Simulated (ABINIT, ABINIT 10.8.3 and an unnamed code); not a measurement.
# K2NaInF6 (Fm-3m): one GW calculation in two programs

Aim: repeat a many-body step on K2NaInF6 (Fm-3m) in a second program.

Method: PBEsol and many-body steps on it, plane waves, in ABINIT 10.8.3 and the unnamed code.

## Step 1: Starting point

Symmetry: Fm-3m, No. 225, cubic system. Conventional cell: a = 8.732 Å, b = 8.732 Å, c = 8.732 Å, α = 90.00°, β = 90.00°, γ = 90.00°. Nearest to K lie 12 F at 3.09 Å. Nearest to Na lie 6 F at 2.27 Å. In has 6 F at 2.10 Å nearest. Nearest to F lie 1 In at 2.10 Å and 1 Na at 2.27 Å and 4 K at 3.09 Å. Farther neighbours and most contacts between anions are not listed.

As a file:

```cif
data_structure
_symmetry_space_group_name_H-M 'P 1'
_symmetry_Int_Tables_number 1
_cell_length_a 6.1742
_cell_length_b 6.1742
_cell_length_c 6.1742
_cell_angle_alpha 60.000
_cell_angle_beta 60.000
_cell_angle_gamma 60.000
_cell_volume 166.43
loop_
_atom_site_label
_atom_site_type_symbol
_atom_site_fract_x
_atom_site_fract_y
_atom_site_fract_z
_atom_site_occupancy
K1 K 0.75000 0.75000 0.75000 1
K2 K 0.25000 0.25000 0.25000 1
Na3 Na 0.50000 0.50000 0.50000 1
In4 In 0.00000 0.00000 0.00000 1
F5 F 0.75948 0.24052 0.24052 1
F6 F 0.24052 0.24052 0.75948 1
F7 F 0.24052 0.75948 0.75948 1
F8 F 0.24052 0.75948 0.24052 1
F9 F 0.75948 0.24052 0.75948 1
F10 F 0.75948 0.75948 0.24052 1
```

The cell and positions are those that the Materials Project relaxed with its own functionals (PBE, PBE+U or r2SCAN), kept fixed.

## Step 2: Empty states on the mesh, 2×2×2 mesh, 473 bands

This step: ABINIT 10.8.3; DFT, PBEsol, plane waves, norm-conserving pseudopotentials.

The sums over transitions need many empty states on a uniform mesh; this step solves for them.

run.abi

```
acell 3*1.0 Angstrom
rprim 
  0.000000000000 4.365792000000 4.365792000000
  4.365792000000 0.000000000000 4.365792000000
  4.365792000000 4.365792000000 0.000000000000
ntypat 4
znucl 19 11 49 9
natom 10
typat 1 1 2 3 4 4 4 4 4 4
xred 
  0.750000000000 0.750000000000 0.750000000000
  0.250000000000 0.250000000000 0.250000000000
  0.500000000000 0.500000000000 0.500000000000
  0.000000000000 0.000000000000 0.000000000000
  0.759484000000 0.240516000000 0.240516000000
  0.240516000000 0.240516000000 0.759484000000
  0.240516000000 0.759484000000 0.759484000000
  0.240516000000 0.759484000000 0.240516000000
  0.759484000000 0.240516000000 0.759484000000
  0.759484000000 0.759484000000 0.240516000000
pp_dirpath "pseudos"
pseudos "K.upf, Na.upf, In.upf, F.upf"
ecut 38
ngkpt 2 2 2
nshiftk 1
shiftk 0 0 0
kptopt 1
chksymbreak 0
iscf -2
irdden 1
istwfk *1
nband 473
nbdbuf 42
tolwfr 1e-09
nstep 60
prtvol 0
indata_prefix "in"
outdata_prefix "out"
tmpdata_prefix "tmp"
```

Command:

```console
> OMP_NUM_THREADS=2 mpirun -n 3 abinit run.abi > log
```

Numbers of over 12 decimals in the logs are rounded to 6 here.

Log:

```text
.Version 10.8.3 of ABINIT. v10.8.2 released Aug 2026.

 Symmetries : space group Fm -3 m (#225); Bravais cF (face-center cubic)
[... echo of the input left out ...]
== DATASET  1 ==================================================================
-   mpi_nproc: 3, omp_nthreads: 2 (-1 if OMP is not activated)

--- !DatasetInfo
iteration_state: {dtset: 1, }
dimensions: {natom: 10, nkpt: 3, mband: 473, nsppol: 1, nspinor: 1, nspden: 1, mpw: 12627, }
cutoff_energies: {ecut:  38.0, pawecutdg:  -1.0, }
[...]
3.79438    3.79533    3.79533    3.82546    3.82546    3.82550    3.83061    3.83062
   3.83071    3.83195    3.83201    3.85368    3.85812    3.87712    3.87945    3.88919
   3.89002
 prteigrs : prtvol=0 or 1, do not print more k-points.

== END DATASET(S) ==============================================================
================================================================================

 -outvars: echo values of variables after computation  --------
            nband         473
             nkpt           3
          spgroup         225
 [... the other variables as echoed above ...]

 Calculation completed.
```

Wall time 8.2 min (3 MPI ranks of Intel Xeon Platinum 8259CL at 2.50GHz (Skylake/Cascade Lake), shared host); peak memory 0.71 GiB.

This step gave:

```yaml
gap: 5.132 eV
k_of_the_valence_top: 0, 0, 0
k_of_the_conduction_bottom: 0, 0, 0
least_direct_gap: 5.132 eV
k_points_computed: 3
lowest_point_of_the_top_converged_band_above_the_valence_top: 98.7248 eV
```

On this mesh the gap is 5.132 eV.

The density comes from a self-consistent run that is not shown.

## Step 3: Screening, 2×2×2 mesh, 202 bands, screening to 141.5 eV

The RPA dielectric matrix is built and inverted for each q.

This step: RPA screening on PBEsol, plane waves, norm-conserving pseudopotentials.

Edit run.abi of step 2 so:

```diff
@@ -28,10 +28,11 @@
 chksymbreak 0
-iscf -2
-irdden 1
 istwfk *1
-nband 473
-nbdbuf 42
-tolwfr 1e-09
-nstep 60
-prtvol 0
+occopt 1
+irdwfk 1
+optdriver 3
+nband 202
+ecuteps 5.2
+inclvkb 2
+awtr 1
+symchi 1
 indata_prefix "in"
```

Command:

```console
> OMP_NUM_THREADS=1 mpirun -n 8 abinit run.abi > log
```

Log:

```text
.Version 10.8.3 of ABINIT. v10.8.2 released Aug 2026.

 Symmetries : space group Fm -3 m (#225); Bravais cF (face-center cubic)
[... echo of the input left out ...]
== DATASET  1 ==================================================================
-   mpi_nproc: 8, omp_nthreads: 1 (-1 if OMP is not activated)

--- !DatasetInfo
iteration_state: {dtset: 1, }
dimensions: {natom: 10, nkpt: 3, mband: 202, nsppol: 1, nspinor: 1, nspden: 1, mpw: 12627, }
cutoff_energies: {ecut:  38.0, pawecutdg:  -1.0, }
electrons: {nelect:   9.00000000E+01, charge:   0.00000000E+00, occopt:   1.00000000E+00, tsmear:   1.00000000E-02, }

 SCREENING: Calculation of the susceptibility and dielectric matrices

 Based on a program developped by R.W. Godby, V. Olevano, G. Onida, and L. Reining.
 Incorporated in ABINIT by V. Olevano, G.-M. Rignanese, and M. Torrent.
.Using double precision arithmetic ; gwpc =  8

[... cell and pseudopotentials left out ...]
--------------------------------------------------------------------------------

 ==== K-mesh for the wavefunctions ====
 Number of points in the irreducible wedge :     3
[... list of points left out ...]
 Together with 48 symmetry operations and time-reversal symmetry
 yields     8 points in the full Brillouin Zone.

 ==== Q-mesh for the screening function ====
 Number of points in the irreducible wedge :     3
[... list of points left out ...]
 Together with 48 symmetry operations and time-reversal symmetry
 yields     8 points in the full Brillouin Zone.

 setmesh: FFT mesh size selected  =    45x   45x   45
          total number of points  =        91125

 vcoul_init : cutoff-mode = AUXILIARY_FUNCTION
 q-points for optical limit:   1
     1)      0.000010    0.000020    0.000030

- screening: taking advantage of time-reversal symmetry
- Maximum band index for partially occupied states nbvw = 45
- Remaining bands to be divided among processors   nbcw = 157
- Number of bands treated by each node ~19

 Number of electrons calculated from density =   90.0000; Expected =   90.0000
 average of density, n =  0.080136
 r_s =    1.4389
 omega_plasma =   27.3067 [eV]

 calculating chi0 at frequencies [eV] :
  1    0.000000E+00    0.000000E+00
  2    0.000000E+00    2.730669E+01

--------------------------------------------------------------------------------
  q-point number  1        q = ( 0.000000, 0.000000, 0.000000) [r.l.u.]
--------------------------------------------------------------------------------
[... chi0 elements left out ...]
 For q-point:  0.000010 0.000020 0.000030
  dielectric constant =   1.9829
  dielectric constant without local fields =   2.1688

  Average fulfillment of the sum rule on Im[epsilon] for q-point    1 :     43.06  [%]
[... wings left out ...]
  q-point number  2        q = ( 0.500000, 0.000000, 0.000000) [r.l.u.]
--------------------------------------------------------------------------------
[... chi0 elements left out ...]
  Average fulfillment of the sum rule on Im[epsilon] for q-point    2 :     47.50  [%]

 [... 1 further q-points ...]
```

Elapsed: 81 s, on 8 MPI ranks; peak memory 4.6 GiB; 11 min of CPU time.

Numbers from this step:

```
ε∞ with local fields, on this mesh, along the program's q direction : 1.983
the same without local fields                                       : 2.169
plasma frequency                                                    : 27.31 eV
plane waves in the screening matrix                                 : 609
```

Local fields lower ε∞ by 9 %. On a Γ-centred mesh this coarse the value itself is usually too large, while a short band sum pulls it down.

## Step 4: ABINIT, norm-conserving, Godby-Needs plasmon pole

The self-energy is evaluated for the states that the input lists, and the levels follow from it, in one-shot runs by the linearised quasiparticle equation.

This step: G0W0 on PBEsol, plane waves, norm-conserving pseudopotentials.

Edit run.abi of step 3 so:

```diff
@@ -31,8 +31,15 @@
 irdwfk 1
-optdriver 3
+optdriver 4
 nband 202
+gwcalctyp 0
+ecutsigx 38
+symsigma 1
+nkptgw 1
+kptgw 
+  0.0000000000 0.0000000000 0.0000000000
+bdgw 
+  43 49
 ecuteps 5.2
-inclvkb 2
-awtr 1
-symchi 1
+irdscr 1
+ppmodel 1
 indata_prefix "in"
```

Log:

```text
.Version 10.8.3 of ABINIT. v10.8.2 released Aug 2026.

 Symmetries : space group Fm -3 m (#225); Bravais cF (face-center cubic)
[... echo of the input left out ...]
== DATASET  1 ==================================================================
-   mpi_nproc: 8, omp_nthreads: 1 (-1 if OMP is not activated)

--- !DatasetInfo
iteration_state: {dtset: 1, }
dimensions: {natom: 10, nkpt: 3, mband: 202, nsppol: 1, nspinor: 1, nspden: 1, mpw: 12627, }
cutoff_energies: {ecut:  38.0, pawecutdg:  -1.0, }
electrons: {nelect:   9.00000000E+01, charge:   0.00000000E+00, occopt:   1.00000000E+00, tsmear:   1.00000000E-02, }

 SIGMA: Calculation of the GW corrections

 Based on a program developped by R.W. Godby, V. Olevano, G. Onida, and L. Reining.
 Incorporated in ABINIT by V. Olevano, G.-M. Rignanese, and M. Torrent.
.Using double precision arithmetic ; gwpc =  8

[... cell and pseudopotentials left out ...]
--------------------------------------------------------------------------------

 ==== K-mesh for the wavefunctions ====
 Number of points in the irreducible wedge :     3
[... list of points left out ...]
 Together with 48 symmetry operations and time-reversal symmetry
 yields     8 points in the full Brillouin Zone.

 ==== Q-mesh for screening function ====
 Number of points in the irreducible wedge :     3
[... list of points left out ...]
 Together with 48 symmetry operations and time-reversal symmetry
 yields     8 points in the full Brillouin Zone.

 vcoul_init : cutoff-mode = AUXILIARY_FUNCTION
 q-points for optical limit:   1
     1)      0.000010    0.000020    0.000030
 setmesh: FFT mesh size selected  =    72x   72x   72
          total number of points  =       373248

 Number of electrons calculated from density =   90.0000; Expected =   90.0000
 average of density, n =  0.080136
 r_s =    1.4389
 omega_plasma =   27.3067 [eV]

 === KS Band Gaps ===
  >>>> For spin  1
   Minimum direct gap =   5.1322 [eV], located at k-point      :   0.0000  0.0000  0.0000
   Fundamental gap    =   5.1322 [eV], Top of valence bands at :   0.0000  0.0000  0.0000
                                       Bottom of conduction at :   0.0000  0.0000  0.0000
 SIGMA fundamental parameters:
 PLASMON POLE MODEL  1
 number of plane-waves for SigmaX                12627
 number of plane-waves for SigmaC and W            609
 number of plane-waves for wavefunctions         12627
 number of bands                                   202
 number of independent spin polarizations            1
 number of spinorial components                      1
 number of k-points in IBZ                           3
 number of q-points in IBZ                           3
 number of symmetry operations                      48
 number of k-points in BZ                            8
 number of q-points in BZ                            8
 number of frequencies for dSigma/dE                 9
 frequency step for dSigma/dE [eV]                0.25
 number of omega for Sigma on real axis              0
 max omega for Sigma on real axis  [eV]           0.00
 zcut for avoiding poles [eV]                     0.10

 EPSILON^-1 parameters (SCR file):
 dimension of the eps^-1 matrix on file            609
 dimension of the eps^-1 matrix used               609
 number of plane-waves for wavefunctions         12627
 number of bands                                   202
 number of q-points in IBZ                           3
 number of frequencies                               2
 number of real frequencies                          1
 number of imag frequencies                          1

 matrix elements of self-energy operator (all in [eV])

 Perturbative Calculation

--- !SelfEnergy_ee
iteration_state: {dtset: 1, }
kpoint     : [   0.000,    0.000,    0.000, ]
spin       : 1
KS_gap     :    5.132
QP_gap     :    8.940
Delta_QP_KS:    3.808
data: !SigmaeeData |
     Band     E0 <VxcDFT>   SigX SigC(E0)      Z dSigC/dE  Sig(E)    E-E0       E
       43  -0.693 -22.294 -29.769   5.218   0.808  -0.238 -24.117  -1.823  -2.516
       44  -0.693 -22.294 -29.769   5.218   0.808  -0.238 -24.117  -1.823  -2.516
       45  -0.693 -22.294 -29.769   5.218   0.808  -0.238 -24.117  -1.823  -2.516
       46   4.439 -12.502  -8.051  -2.210   0.886  -0.129 -10.517   1.985   6.424
       47   8.677 -10.689  -5.399  -2.596   0.895  -0.118  -8.279   2.409  11.087
       48   8.677 -10.689  -5.399  -2.596   0.895  -0.118  -8.279   2.409  11.087
       49   8.677 -10.689  -5.399  -2.596   0.895  -0.118  -8.279   2.409  11.087

== END DATASET(S) ==============================================================
================================================================================

 -outvars: echo values of variables after computation  --------
           etotal      0.0000000000E+00
            nband         202
             nkpt           3
          spgroup         225
 [... the other variables as echoed above ...]

 Calculation completed.
```

Elapsed: 21 s, on 8 MPI ranks; peak memory 3.9 GiB; 2.8 min of CPU time.

This step gave:

```
G0W0 gap on the points computed              : 8.940 eV
starting gap on the mesh                     : 5.132 eV
k of the valence top                         : 0, 0, 0
k of the conduction bottom                   : 0, 0, 0
Z at the valence top                         : 0.808
Z at the conduction bottom                   : 0.886
least direct G0W0 gap on the computed points : 8.940 eV
```

The gap on the mesh goes from 5.13 eV to 8.94 eV, a correction of +3.81 eV.

## Step 5: Screening, 2×2×2 mesh, 202 bands, screening to 141.5 eV

This step: RPA screening on PBEsol, plane waves, norm-conserving pseudopotentials.

Edit run.abi of step 4 so:

```diff
@@ -31,15 +31,14 @@
 irdwfk 1
-optdriver 4
+optdriver 3
 nband 202
-gwcalctyp 0
-ecutsigx 38
-symsigma 1
-nkptgw 1
-kptgw 
-  0.0000000000 0.0000000000 0.0000000000
-bdgw 
-  43 49
 ecuteps 5.2
-irdscr 1
-ppmodel 1
+inclvkb 2
+awtr 1
+symchi 1
+gwcalctyp 2
+nfreqre 16
+freqremax 40 eV
+nfreqim 8
+spmeth 1
+nomegasf 120
 indata_prefix "in"
```

Log:

```text
.Version 10.8.3 of ABINIT. v10.8.2 released Aug 2026.

 Symmetries : space group Fm -3 m (#225); Bravais cF (face-center cubic)
[... echo of the input left out ...]
== DATASET  1 ==================================================================
-   mpi_nproc: 8, omp_nthreads: 1 (-1 if OMP is not activated)

--- !DatasetInfo
iteration_state: {dtset: 1, }
dimensions: {natom: 10, nkpt: 3, mband: 202, nsppol: 1, nspinor: 1, nspden: 1, mpw: 12627, }
cutoff_energies: {ecut:  38.0, pawecutdg:  -1.0, }
electrons: {nelect:   9.00000000E+01, charge:   0.00000000E+00, occopt:   1.00000000E+00, tsmear:   1.00000000E-02, }

 SCREENING: Calculation of the susceptibility and dielectric matrices

 Based on a program developped by R.W. Godby, V. Olevano, G. Onida, and L. Reining.
 Incorporated in ABINIT by V. Olevano, G.-M. Rignanese, and M. Torrent.
.Using double precision arithmetic ; gwpc =  8

[... cell and pseudopotentials left out ...]
--------------------------------------------------------------------------------

 ==== K-mesh for the wavefunctions ====
 Number of points in the irreducible wedge :     3
[... list of points left out ...]
 Together with 48 symmetry operations and time-reversal symmetry
 yields     8 points in the full Brillouin Zone.

 ==== Q-mesh for the screening function ====
 Number of points in the irreducible wedge :     3
[... list of points left out ...]
 Together with 48 symmetry operations and time-reversal symmetry
 yields     8 points in the full Brillouin Zone.

 setmesh: FFT mesh size selected  =    45x   45x   45
          total number of points  =        91125

 vcoul_init : cutoff-mode = AUXILIARY_FUNCTION
 q-points for optical limit:   1
     1)      0.000010    0.000020    0.000030

- screening: taking advantage of time-reversal symmetry
- Maximum band index for partially occupied states nbvw = 45
- Remaining bands to be divided among processors   nbcw = 157
- Number of bands treated by each node ~19

 Number of electrons calculated from density =   90.0000; Expected =   90.0000
 average of density, n =  0.080136
 r_s =    1.4389
 omega_plasma =   27.3067 [eV]

 calculating chi0 at frequencies [eV] :
  1    0.000000E+00    0.000000E+00
  2    2.666667E+00    0.000000E+00
  3    5.333333E+00    0.000000E+00
[...]
23    0.000000E+00    6.954538E+01
 24    0.000000E+00    9.792065E+01

--------------------------------------------------------------------------------
  q-point number  1        q = ( 0.000000, 0.000000, 0.000000) [r.l.u.]
--------------------------------------------------------------------------------
[... chi0 elements left out ...]
  [... further frequencies ...]

 No. of calculated frequencies >  15, stop printing
 For q-point:  0.000010 0.000020 0.000030
  dielectric constant =   1.9878
  dielectric constant without local fields =   2.1750

  Average fulfillment of the sum rule on Im[epsilon] for q-point    1 :     43.06  [%]
[... wings left out ...]
  q-point number  2        q = ( 0.500000, 0.000000, 0.000000) [r.l.u.]
--------------------------------------------------------------------------------
[... chi0 elements left out ...]
  [... further frequencies ...]

 No. of calculated frequencies >  15, stop printing
  Average fulfillment of the sum rule on Im[epsilon] for q-point    2 :     47.51  [%]

 [... 1 further q-points ...]
```

The job ended after 2.1 min (8 MPI ranks; peak memory 9.6 GiB).

This step gave:

* ε∞ with local fields, on this mesh, along the program's q direction: 1.988
* the same without local fields: 2.175
* plasma frequency: 27.31 eV
* plane waves in the screening matrix: 609

(Part 1 of 2 ends here.)

[Paths, hosts, dates, memory and timing lines, banners, echoed tables and standing remarks are left out of the program output.]

[Logs are printed without paths, hosts, clocks, repeated set-up lines and the standing remarks that a program may print on its own settings, such as how far it seeks lower states.]

[Runs of the session that timed out or met a known fault of the program may be left out.]

[Hosts, paths, dates, database ids (printed as entryN), source tags and the programs' standing remarks are cut or masked in the printed files.]

[G0W0 gaps are taken among the corrected bands and points alone; a level outside them can change the order at an edge.]

[Where the unnamed code stands beside ABINIT at settings called matched, ABINIT's density can come from a denser mesh and the files from another edition; pairs whose starting gaps differed by over 0.03 eV were left out, so agreement reads better than it is.]
